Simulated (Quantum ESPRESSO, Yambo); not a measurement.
Planning a run of Yambo 5.3.0 on CaF2 (Fluorite). The input:

```
HF_and_locXC
gw0
dyson
ppa
em1d
rim_cut
RandQpts= 1000000
RandGvec= 1 RL
EXXRLvcs= 72 Ry
VXCRLvcs= 288 Ry
Chimod= "HARTREE"
% BndsRnXp
 1 | 181 |
%
NGsBlkXp= 339 RL
% LongDrXp
 1 | 1 | 1 |
%
% GbndRnge
 1 | 181 |
%
DysSolver= "n"
ExtendOut
PPAPntXp= 27.21138 eV
% QPkrange
 7 | 7 | 11 | 14 |
 1 | 1 | 11 | 14 |
%
```

```sh
OMP_NUM_THREADS=1 mpirun -n 4 yambo -F gw5.in -J gw5 -C gw5 > gw5.log
```

The stored states that it reads are on a 4×4×4 mesh. Symmetry: Fm-3m, No. 225, cubic system. The conventional cell has a = 5.571 Å, b = 5.571 Å, c = 5.571 Å, α = 90.00°, β = 90.00°, γ = 90.00°. Nearest to Ca lie 8 F at 2.41 Å. F has 4 Ca at 2.41 Å nearest. Farther neighbours and most contacts between anions are not listed.

Q: Estimate wall time and host memory on 4 MPI ranks of Arm Neoverse V1, shared host.

It took 3.3 min; on shared hardware allow 98 s to 6.6 min. Peak host memory was 1.5 GiB.

The screening grows as filled bands × empty bands × pairs of k points, times the square of the screening basis for the matrix.

[Paths, hosts, dates, memory and timing lines, banners, echoed tables and standing remarks are left out of the program output.]

[Logs are printed without paths, hosts, clocks, repeated set-up lines and the standing remarks that a program may print on its own settings, such as how far it seeks lower states.]

[Runs of the session that timed out or met a known fault of the program may be left out.]

[Hosts, paths, dates, database ids (printed as entryN), source tags and the programs' standing remarks are cut or masked in the printed files.]

[This study's Quantum ESPRESSO runs used version 7.5.]
